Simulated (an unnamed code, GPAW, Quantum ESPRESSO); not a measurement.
# Simulated XPS, UPS and emission spectra of CsBr, part 6 of 6

Wanted: projected DOS of CsBr, weighted into photoemission and X-ray emission spectra, at several levels of theory.

unnamed code, Quantum ESPRESSO 7.5 and GPAW 26.7.0; DFT, PBE, plane-wave PAW, default files, scalar-relativistic (the session's first sound run).

So far. Step 4 (The same cell in Quantum ESPRESSO): At this level the gap is 4.53 eV on the k-mesh of the self-consistent run, which can miss the band edges. Step 7 (Quantum ESPRESSO: bands): On this path the gap is direct, 4.53 eV, with the valence top at Γ and the conduction bottom at Γ.

The database entry behind the starting cell differs from later determinations by our own check (0.1 to 0.3 % short, probably kX units), so it need not match the best structure at ambient conditions.

### Step 8. GPAW, plane waves

This step: DFT, PBE, PAW datasets of GPAW, plane waves, scalar-relativistic (GPAW 26.7.0).

GPAW, with its own PAW datasets and plane waves, is a further check on the main run's cell.

run.py

```python
import json
import numpy as np
from ase import Atoms
from ase.parallel import paropen
from gpaw import GPAW, PW, FermiDirac, Mixer, MixerDif, setup_paths

atoms = Atoms(['Cs', 'Br'],
              cell=[[4.286, 0.0, 0.0], [0.0, 4.286, 0.0], [0.0, 0.0, 4.286]],
              scaled_positions=[[0.0, 0.0, 0.0], [0.5, 0.5, 0.5]],
              pbc=(True, True, True))
params = dict(mode=PW(420),
              xc='PBE',
              kpts={'size': (6, 6, 6), 'gamma': True},
              occupations=FermiDirac(0.02),
              nbands=-8,
              maxiter=200,
              txt='gs.txt')
atoms.calc = calc = GPAW(**params)
atoms.get_potential_energy()
ef = calc.get_fermi_level()
nk, ns = len(calc.get_ibz_k_points()), calc.get_number_of_spins()
out = dict(free=atoms.get_potential_energy(force_consistent=True), ef=ef, nel=calc.get_number_of_electrons(), cell=atoms.cell[:], frac=atoms.get_scaled_positions(wrap=False),
           eig=[[calc.get_eigenvalues(k, s) for k in range(nk)] for s in range(ns)], forces=atoms.get_forces(apply_constraint=False))
dense = calc.fixed_density(kpts={'size': (10, 10, 10), 'gamma': True}, txt='dos.txt')
out['eig_dense'] = [[dense.get_eigenvalues(k, s) for k in range(len(dense.get_ibz_k_points()))] for s in range(ns)]
dos = dense.dos(shift_fermi_level=False)
e = ef + np.arange(-36, 12, 0.05)
out['e'], out['dos'] = e - ef, dos.raw_dos(e, width=0.1)
kpts = [[0.0, 0.0, 0.0], [0.0, 0.033333, 0.0], [0.0, 0.066667, 0.0], [0.0, 0.1, 0.0], ..., [0.5, 0.5, 0.0]]  # list cut here
bands = calc.fixed_density(kpts=kpts, symmetry='off', txt='bands.txt', convergence={'bands': -2})
out['band_e'] = [[bands.get_eigenvalues(k, s) for k in range(len(kpts))] for s in range(ns)]
with paropen('out.json', 'w') as f:
    json.dump(out, f, default=lambda a: a.tolist())
```

The run is started by

```sh
$ OMP_NUM_THREADS=1 mpirun -n 4 gpaw python run.py > run.log
```

Numbers of over 12 decimals in the logs are rounded to 6 here.

What it wrote:

```text
__  _  _
 | _ |_)|_||  |
 |__||  | ||/\| - 26.7.0

units:  Angstrom and eV
cores:  4
OpenMP: True

Versions:

Paths:

Git-hashes:

OMP_NUM_THREADS: 1

Environment variables:
  GPAW_CPUPY:          False
  GPAW_DEBUG:          False
  GPAW_MPI_BACKEND:    cgpaw
  GPAW_MPI_OPTIONS:    None
  GPAW_NO_C_EXTENSION: False
  GPAW_NO_GPU_MPI:     False
  GPAW_TRACE:          False
  GPAW_USE_GPUS:       False

Input parameters:
  mode=PW(ecut=420.0),
  kpts=MonkhorstPack(size=(6, 6, 6), gamma=True),
  maxiter=200,
  nbands=-8,
  occupations=Occupations(name='fermi-dirac', width=0.02, fixmagmom=False),
  xc=XC(name='PBE')

Diagonalizing LCAO Hamiltonian
Converting LCAO to pw mode
    .----------.
   /|          |
  / |          |
 *  |          |
 |  |   Br     |
 |  .----------.
 | /          /
 |/          /
 Cs---------*

Atoms  # Å, Bohr magnetons
|   | symbol |        x |        y |        z |    initial magnetic moments |
|---|--------|----------|----------|----------|-----------------------------|
| 0 |     Cs | 0.000000 | 0.000000 | 0.000000 | ( 0.0000,  0.0000,  0.0000) |
| 1 |     Br | 2.143000 | 2.143000 | 2.143000 | ( 0.0000,  0.0000,  0.0000) |

Unit cell  # Å
| periodic |        x |        y |        z |  lengths |    angles |
|----------|----------|----------|----------|----------|-----------|
|      yes | 4.286000 | 0.000000 | 0.000000 | 4.286000 | 90.000000 |
|      yes | 0.000000 | 4.286000 | 0.000000 | 4.286000 | 90.000000 |
|      yes | 0.000000 | 0.000000 | 4.286000 | 4.286000 | 90.000000 |

Number of symmetries: 48
Symmetry operations  # r_c * U_cc + t_c -> r_c
|    | kind |            matrix            |
|----|------|------------------------------|
|  0 |  E   |  1, 0, 0,  0, 1, 0,  0, 0, 1 |
|  1 |  σ   |  1, 0, 0,  0, 1, 0,  0, 0,-1 |
|  2 |  σ   |  1, 0, 0,  0, 0, 1,  0, 1, 0 |
|  3 |  C4  |  1, 0, 0,  0, 0, 1,  0,-1, 0 |
|  4 |  C4  |  1, 0, 0,  0, 0,-1,  0, 1, 0 |
|  5 |  σ   |  1, 0, 0,  0, 0,-1,  0,-1, 0 |
|  6 |  σ   |  1, 0, 0,  0,-1, 0,  0, 0, 1 |
|  7 |  C2  |  1, 0, 0,  0,-1, 0,  0, 0,-1 |
|  8 |  σ   |  0, 1, 0,  1, 0, 0,  0, 0, 1 |
|  9 |  C2  |  0, 1, 0,  1, 0, 0,  0, 0,-1 |
| 10 |  C3  |  0, 1, 0,  0, 0, 1,  1, 0, 0 |
| 11 |  S6  |  0, 1, 0,  0, 0, 1, -1, 0, 0 |
| 12 |  S6  |  0, 1, 0,  0, 0,-1,  1, 0, 0 |
| 13 |  C3  |  0, 1, 0,  0, 0,-1, -1, 0, 0 |
| 14 |  C4  |  0, 1, 0, -1, 0, 0,  0, 0, 1 |
| 15 |  S4  |  0, 1, 0, -1, 0, 0,  0, 0,-1 |
| 16 |  C3  |  0, 0, 1,  1, 0, 0,  0, 1, 0 |
| 17 |  S6  |  0, 0, 1,  1, 0, 0,  0,-1, 0 |
| 18 |  σ   |  0, 0, 1,  0, 1, 0,  1, 0, 0 |
| 19 |  C4  |  0, 0, 1,  0, 1, 0, -1, 0, 0 |
| 20 |  C2  |  0, 0, 1,  0,-1, 0,  1, 0, 0 |
| 21 |  S4  |  0, 0, 1,  0,-1, 0, -1, 0, 0 |
| 22 |  S6  |  0, 0, 1, -1, 0, 0,  0, 1, 0 |
| 23 |  C3  |  0, 0, 1, -1, 0, 0,  0,-1, 0 |
| 24 |  S6  |  0, 0,-1,  1, 0, 0,  0, 1, 0 |
| 25 |  C3  |  0, 0,-1,  1, 0, 0,  0,-1, 0 |
| 26 |  C4  |  0, 0,-1,  0, 1, 0,  1, 0, 0 |
| 27 |  σ   |  0, 0,-1,  0, 1, 0, -1, 0, 0 |
| 28 |  S4  |  0, 0,-1,  0,-1, 0,  1, 0, 0 |
| 29 |  C2  |  0, 0,-1,  0,-1, 0, -1, 0, 0 |
| 30 |  C3  |  0, 0,-1, -1, 0, 0,  0, 1, 0 |
| 31 |  S6  |  0, 0,-1, -1, 0, 0,  0,-1, 0 |
| 32 |  C4  |  0,-1, 0,  1, 0, 0,  0, 0, 1 |
| 33 |  S4  |  0,-1, 0,  1, 0, 0,  0, 0,-1 |
| 34 |  S6  |  0,-1, 0,  0, 0, 1,  1, 0, 0 |
| 35 |  C3  |  0,-1, 0,  0, 0, 1, -1, 0, 0 |
| 36 |  C3  |  0,-1, 0,  0, 0,-1,  1, 0, 0 |
| 37 |  S6  |  0,-1, 0,  0, 0,-1, -1, 0, 0 |
| 38 |  σ   |  0,-1, 0, -1, 0, 0,  0, 0, 1 |
| 39 |  C2  |  0,-1, 0, -1, 0, 0,  0, 0,-1 |
| 40 |  σ   | -1, 0, 0,  0, 1, 0,  0, 0, 1 |
| 41 |  C2  | -1, 0, 0,  0, 1, 0,  0, 0,-1 |
| 42 |  C2  | -1, 0, 0,  0, 0, 1,  0, 1, 0 |
| 43 |  S4  | -1, 0, 0,  0, 0, 1,  0,-1, 0 |
| 44 |  S4  | -1, 0, 0,  0, 0,-1,  0, 1, 0 |
| 45 |  C2  | -1, 0, 0,  0, 0,-1,  0,-1, 0 |
| 46 |  C2  | -1, 0, 0,  0,-1, 0,  0, 0, 1 |
| 47 |  i   | -1, 0, 0,  0,-1, 0,  0, 0,-1 |

BZ-sampling:
  Number of BZ points: 216
  Number of IBZ points: 20

  Monkhorst-Pack size: [6, 6, 6]
  Monkhorst-Pack shift: [0.083333, 0.083333, 0.083333]

K-points  # in reciprocal-cell coordinates
|     |                                coordinates |     weight |
|-----|--------------------------------------------|------------|
|   0 | (  0.00000000,   0.00000000,   0.00000000) | 0.00462963 |
|   1 | (  0.16666667,   0.00000000,   0.00000000) | 0.02777778 |
|   2 | (  0.16666667,   0.16666667,   0.00000000) | 0.05555556 |
|   3 | (  0.16666667,   0.16666667,   0.16666667) | 0.03703704 |
|   4 | (  0.33333333,   0.00000000,   0.00000000) | 0.02777778 |
|   5 | (  0.33333333,   0.16666667,   0.00000000) | 0.11111111 |
|   6 | (  0.33333333,   0.16666667,   0.16666667) | 0.11111111 |
|   7 | (  0.33333333,   0.33333333,   0.00000000) | 0.05555556 |
|   8 | (  0.33333333,   0.33333333,   0.16666667) | 0.11111111 |
|   9 | (  0.33333333,   0.33333333,   0.33333333) | 0.03703704 |
| ... |                                            |            |
|  19 | (  0.50000000,   0.50000000,   0.50000000) | 0.00462963 |

Plane wave coefficients: 1568
Cutoff: 420.0 eV

Spin-components: 1 (collinear spins)
Bands:           16
Projectors:      10
Spin-degeneracy: 2
Datatype:        complex128

  Storage: CPU
  Wave functions: 7_941_120 bytes (1_985_280 per core)
  Projectors: 10_422_720 bytes (2_605_680 per core)

Parallelization:
  kpt:    4
  domain: 1
  band:   1

Density:
  Valence electrons: 16.0
  Components: 1
  Grid points: [21 21 21]
  Charge: 0.0  # |e|

Potential:
  Grid points: [21 21 21]

species:
  Cs:
    name:    Caesium
    Z:       55.0
    valence: 9
    core:    46
    charge:  0.0  # [|e|]
    file:    Cs.PBE.gz
    compensation charges:
      type: gauss
      rc: 0.33  # [Å]
      lmax: 2
    cutoffs:
      filter: 2.06  # [Å]
      core: 2.51  # [Å]
    projectors
    | kind |    occ | energy [eV] | rcut [Å] |
    |------|--------|-------------|----------|
    |   5s |  2.000 |     -26.706 |    1.164 |
    |   6s |  1.000 |      -2.085 |    1.164 |
    |   5p |  6.000 |     -13.523 |    1.058 |
    |    p |        |      13.688 |    1.058 |
    |    d |        |       0.000 |    1.058 |

    Using partial waves for Cs as LCAO basis

  Br:
    name:    Bromine
    Z:       35.0
    valence: 7
    core:    28
    charge:  0.0  # [|e|]
    file:    Br.PBE.gz
    compensation charges:
      type: gauss
      rc: 0.35  # [Å]
      lmax: 2
    cutoffs:
      filter: 1.98  # [Å]
      core: 2.38  # [Å]
    projectors
    | kind |    occ | energy [eV] | rcut [Å] |
    |------|--------|-------------|----------|
    |   4s |  2.000 |     -20.121 |    1.111 |
    |   4p |  5.000 |      -7.861 |    1.111 |
    |    s |        |       7.091 |    1.111 |
    |    p |        |      19.351 |    1.111 |
    |    d |        |       0.000 |    1.111 |

    Using partial waves for Br as LCAO basis

Reference energy: -282702.324215  # eV

eigensolver:
  PPCG
  Converge bands: occupied
  niter=2

density mixing:
  MSR1-Mixer
  Pratt-step length: 0.05
  Maximum mixing coefficient: 0.75
  Old densities: 10
  SVD Regularization: 0.005
  Good broyden scale: 1.0
  Trust region scale: 1.0
  Backstep threshold: 4.0
  History deletion threshold: 6.0
  Fourier metric: weight=20.0, sigma=0.015

occupation numbers:
  Fermi-Dirac:
    width: 0.0200  # eV

poisson solver:
  ecut: 3360.0  # eV

xc functional:
  name: PBE with 2 nearest neighbor stencil

convergence criteria:
- Maximum [total energy] change in last 3 cyles: 0.0005 eV / valence electron
- Maximum integral of absolute [dens]ity change: 0.0001 electrons / valence electron
- Maximum integral of absolute [eigenst]ate change: 4e-08 eV^2 / valence electron
maximum number of iterations: 200

SCF iterations
|iter     |      energy | eigst |  dens |
|---------|-------------|-------|-------|
|iter:   1|   -6.311143 | -1.01 |       |
|iter:   2|   -6.248143 | -3.15 | -1.25 |
|iter:   3|   -5.964622 | -2.15 | -1.29 |
|iter:   4|   -5.961165 | -3.74 | -1.76 |
|iter:   5|   -5.961539c| -4.42 | -2.17 |
|iter:   6|   -5.961648c| -5.17 | -2.80 |
|iter:   7|   -5.961658c| -6.36 | -3.41 |
|iter:   8|   -5.961659c| -7.57c| -4.06c|

Converged in 8 steps
Energy contributions relative to reference atoms: (reference = -282702.324215)

Energy contributions:
  Kinetic:           8.976752
  Coulomb:          -8.078921
  Zero:             -0.094343
  External:          0.000000
  Xc:               -6.765147
  Entropy:          -0.000000
  Spinorbit:         0.000000
  ----------------------------
  Free energy:      -5.961659
  Extrapolated:     -5.961659

dipole moment: (-24.105781, -24.105781, -24.105781)  # |e|*Ang

Fermi level: 4.163
Eigenvalues  # (at kpt = [0.000, 0.000, 0.000])
| band index |      eig [eV] | occ [0-2] |
|------------|---------------|-----------|
|          0 |       -17.481 |     2.000 |
|          1 |       -10.086 |     2.000 |
|          2 |        -4.104 |     2.000 |
|          3 |        -4.104 |     2.000 |
|          4 |        -4.104 |     2.000 |
|          5 |         2.268 |     2.000 |
|          6 |         2.268 |     2.000 |
|          7 |         2.268 |     2.000 |
|          8 |         6.799 |     0.000 |
|          9 |         7.189 |     0.000 |
|         10 |         7.189 |     0.000 |
|         11 |        11.404 |     0.000 |
|         12 |        11.404 |     0.000 |
|         13 |        11.404 |     0.000 |
|         14 |        14.386 |     0.000 |
|         15 |        14.386 |     0.000 |

Gap: 4.531 eV
Transition (v -> c):
  (s=0, k=0, n=7, [0.00, 0.00, 0.00]) -> (s=0, k=0, n=8, [0.00, 0.00, 0.00])
No difference between direct/indirect transitions

Forces  # eV/Ang
|        x |        y |        z |
|----------|----------|----------|
| -0.00000 | -0.00000 | -0.00000 |  # Cs   0
|  0.00000 |  0.00000 |  0.00000 |  # Br   1

```

This step gave:

```yaml
free_energy: -5.962 eV
fermi_energy: 4.163 eV
gap_on_the_path: 4.531 eV
least_direct_gap_on_the_path: 4.531 eV
valence_top_on_path: 0 eV
gap_from_the_dos_mesh: 4.531 eV
```

The electronic bands at the labelled points (eV, zero at the valence-band maximum; v1 is the highest filled band, c1 the lowest empty one):

```csv
point,v4,v3,v2,v1,c1,c2,c3
Γ,-6.37,0.00,0.00,0.00,4.53,4.92,4.92
0.47 of the way,-6.33,-0.69,-0.09,-0.09,5.26,5.70,6.04
X,-6.27,-1.32,-0.21,-0.21,5.94,7.32,7.78
0.53 of the way,-6.23,-0.90,-0.44,-0.10,5.80,6.21,7.86
M,-6.20,-0.57,-0.57,0.00,5.28,5.51,7.24
0.53 of the way,-6.29,-0.75,-0.31,-0.10,5.74,6.07,6.75
Γ,-6.37,0.00,0.00,0.00,4.53,4.92,4.92
0.53 of the way,-6.58,-0.60,-0.60,-0.54,6.96,7.23,7.23
R,-6.78,-1.18,-1.18,-1.18,8.33,8.33,8.33
0.53 of the way,-6.50,-0.89,-0.69,-0.27,6.55,6.80,6.99
X,-6.27,-1.32,-0.21,-0.21,5.94,7.32,7.78
jump to R,-6.78,-1.18,-1.18,-1.18,8.33,8.33,8.33
0.53 of the way,-6.47,-0.85,-0.85,-0.60,6.55,6.74,7.54
M,-6.20,-0.57,-0.57,0.00,5.28,5.51,7.24
```

The electronic bands as a text plot (rows in eV):

```
    8.0 |       +   +                      ++++++++      ++++
    7.4 |     ++++++ ++++++++            ++ ++   +++  ++++  +++++
    6.7 |    ++    +         +         +++++      +++++      +
    6.1 |   ++ +++++++    +++++       ++              ++++    +
    5.5 | +++++      +++++++ ++++   ++                         ++
    4.8 |+++                    ++++
    4.2 |
    3.6 |
    2.9 |
    2.3 |
    1.6 |
    1.0 |
    0.4 |
   -0.3 |*********************************         *******    ***
   -0.9 |   ***   ***** ******           ***************  ******
   -1.5 |      ***                                      **
   -2.2 |
   -2.8 |
   -3.5 |
   -4.1 |
   -4.7 |
   -5.4 |
   -6.0 |    ******************                        ***     **
   -6.6 |********************************************************
         Γ      X      M          Γ            R        X|R     M
```

The DOS has structure finer than the step of the table below, so its rows give means over 1 eV, whole bins alone (the curve runs from -20.9 to 7.95 eV). Peaks (eV: height): -19.6: 10.1, -12.3: 7.90, -6.8: 9.51, -6.3: 9.03, -0.8: 6.31, -0.1: 8.38, 7.5: 3.73.

The DOS by E, zero at the valence-band maximum; means over each step:

```csv
E (eV),DOS (states/eV/cell)
-20,1.91
-19,0.0917
-18,0
-17,0
-16,0
-15,0
-14,0
-13,0.0507
-12,1.95
-11,0
-10,0
-9,0
-8,0
-7,3.55
-6,2.45
-5,0
-4,0
-3,0
-2,2.0e-4
-1,3.06
0,2.94
1,0
2,0
3,0
4,6.5e-4
5,0.334
6,2.54
7,2.46
```

### Step 9. One cell, several programs

Each program ran the same cell and functional with its own potentials and basis. Levels are from each run's zero of energy.

```csv
quantity,unnamed code,QE,GPAW
gap on the path (eV),4.53,4.53,4.53
```

### Step 10. Another try

In this try the input is made faulty on purpose, to show what that does.

This step: DFT, PBE, plane-wave PAW, default files, scalar-relativistic; changed: basis.ecutwfc = "50 eV", scf.max_iter = 60 (unnamed code).

input.yaml

```yaml
crystal:
  lattice:
    - [4.286, 0.0, 0.0]
    - [0.0, 4.286, 0.0]
    - [0.0, 0.0, 4.286]
  atoms:
    - { symbol: Cs, position: [0.0, 0.0, 0.0] }
    - { symbol: Br, position: [0.5, 0.5, 0.5] }
kpoints:
  mp_grid: { grid: [6, 6, 6] }
scf:
  occupations: { method: fermi_dirac, width: 0.02 }
  n_extra_bands: 8
  max_iter: 60
hamiltonian:
  xc: pbe
  pseudopotentials: { kind: paw }
output:
  forces: true
  stress: true
  dos:
    projected: true
    de: 0.05
    e_range: [-36, 12]
    nscf_kmesh: { grid: [12, 12, 12] }
basis:
  ecutwfc: "50 eV"
```

The run is started by

```sh
$ dft run input.yaml --threads 4 --pin off --max-ram 8192MiB --backend cpu --events-out ev --progress --plain --runs-dir out
```

What it wrote:

```text
Warning: basis.ecutwfc = 50 eV is below the records' recommended 420 eV, and the density's cutoff is lower with it unless basis.ecutrho_ratio is high enough to keep the records' density cutoff: compare with a run at a higher cutoff
[...]
Crystal: 2 atoms, lattice volume = 78.733 Å³
Basis set: ecut = 50 eV, 81 PW (Γ), exchange–correlation on 20×20×20 points (8 copies of the dense FFT grid, shifted against one another)
Bands: 16, of which v1, the nominal top of the filled ones, is band 8 counted from 1 (7 counted from 0)
Symmetry: 48 space group operations
[...]
k-points: 20 of 216
[...]
SCF iter   1: F=—  HF=-8423.891723 eV  |F-HF|=—  |Δ(HF+E_count)|=         —  Δρ=1.13e-1  dr2=1.02e1  ethr=1.77e-3  ⟨swp⟩=2.5  Hψ=1302  notcnv=0
[...]
SCF iter  10: F=-8415.148426 eV  HF=-8415.148426 eV  |F-HF|=5.72e-8  |Δ(HF+E_count)|=   1.07e-5  Δρ=7.28e-6  dr2=8.31e-8  ethr=6.25e-10  ⟨swp⟩=3.9  Hψ=1331  notcnv=0
SCF 1 converged in 10 iterations: F = -8415.148426 eV  dr2 = 8.31e-8
[...]
SCF converged after 10 iterations
Free energy (F): -8415.148426 eV
[...]
Internal energy: -8415.148426 eV  (E = F + TS)
E sigma→0 (E₀):  -8415.148426 eV
Fermi energy:    6.292602 eV
[...]
--- Stress (GPa, compression-positive) ---
       10.387425       0.000000       0.000000
       -0.000000      10.387425       0.000000
        0.000000       0.000000      10.387425
  P = ⅓ Tr σ = 10.3874 GPa (103.874 kbar)
--- Band table (eV; the first three rows and the last of 20) ---
  k-point 0: bands = [... 4 lower, -4.0441, 2.6503, 2.6503, 2.6503, 8.5261, 8.5261, 8.7542, 12.7418, ... 4 higher]
  k-point 1: bands = [... 4 lower, -3.4612, 3.2164, 3.3456, 3.3456, 8.7484, 9.1260, 9.7094, 13.6537, ... 4 higher]
  k-point 2: bands = [... 4 lower, -2.8767, 2.6369, 3.0884, 3.0884, 9.2708, 11.2338, 11.6968, 12.9625, ... 4 higher]
  k-point 19: bands = [... 4 lower, -3.1539, 2.3785, 2.3785, 2.3785, 13.7393, 13.7393, 13.7393, 14.2199, ... 4 higher]
```

Elapsed: 0.31 s, on 4 threads; peak memory 0.25 GiB.

Residual by cycle:

cycle, log10 residual and a bar from the least value:
```
        1        1.0 ##############################
        2        0.3 ###########################
        3       -1.8 ###################
        4       -3.7 #############
        5       -5.5 ######
        6       -3.1 ###############
        7       -3.1 ###############
        8       -3.3 ##############
        9       -4.6 #########
       10       -7.1
```

The run finished. A setting was moved off its sound value on purpose, so it serves as a test and not as the result.

The fault put into the input: a cutoff far too low (basis.ecutwfc = "50 eV").

Side by side:

```csv
quantity,this run,sound run,difference
free energy (eV),-8415.1,-8457.5,42.3
energy at zero smearing (eV),-8415.1,-8457.5,42.3
Fermi energy (eV),6.2926,5.3826,0.910
pressure (GPa),10.387,1.0530,9.33
gap on the k-mesh (eV),4.4802,4.5286,-0.0484
share of occupied states in no projected shell (of the occupied states in the window),0.0093,0.0048,0.0045
```

The two runs differ clearly in the pressure: 10.4 GPa against 1.05 GPa.

### Step 11. Summary of results

```json
{
 "least gap on the mesh and the path": "4.53 eV",
 "strongest listed peak within 13 eV of the zero, at 1486.7 eV": "6.6 eV binding, mostly Cs 5p",
 "strongest listed peak within 13 eV of the zero, at 21.2 eV": "6.6 eV binding, mostly Cs 5p",
 "PBE (2 s on 4 threads)": "gap 4.53 eV, highest Al Kα peak within 13 eV at 6.6 eV (Cs 5p)",
 "spin–orbit (21 s on 4 threads)": "gap 4.35 eV, highest Al Kα peak within 13 eV at 6.2 eV (Cs 5p)",
 "qe": "gap 4.53 eV, highest Al Kα peak within 13 eV at 6.6 eV (Cs 5p)"
}
```

In words: CsBr is an insulator or semiconductor at the base level (gap 4.53 eV), and its valence spectrum changes with photon energy as the shells' cross sections do. At 21.2 eV the valence spectrum has its highest listed peaks within 10.8 eV at 0.4 eV (Br 4p) and 6.6 eV (Cs 5p). At 1486.7 eV the valence spectrum has its highest listed peaks within 13 eV at 0.4 eV (Br 4p), 6.6 eV (Cs 5p) and 12.3 eV (Br 4s). The shell named is the one with most of the intensity, cross sections included, not always the one with most states there. With spin-orbit coupling on, the gap on the path moves from 4.53 to 4.35 eV. The plane-wave programs agree on the gap on the path to 0.01 eV. At 21.2 eV the area is led by Cs 5p (57 %), at 5414.7 eV by Cs 5p (43 %). These are Kohn–Sham levels; self-energy shifts and satellites are missing. Each run has its own recipe for the spectra (widths, photon energies, in some runs the light), so peak heights and places can differ between runs for that reason too. Semilocal Kohn–Sham gaps are too small as a rule.

[Logs are printed without paths, hosts, clocks, repeated set-up lines and the standing remarks that a program may print on its own settings, such as how far it seeks lower states.]

[Hosts, paths, dates, database ids (printed as entryN), source tags and the programs' standing remarks are cut or masked in the printed files.]

[Maps of the electrostatic potential energy from the unnamed code leave out the sawtooth potential of an applied field or a dipole correction, so their vacuum need not be flat; work functions include it.]

[Peak lists hold at most the 14 tallest peaks of each spectrum; further lines can be left out.]
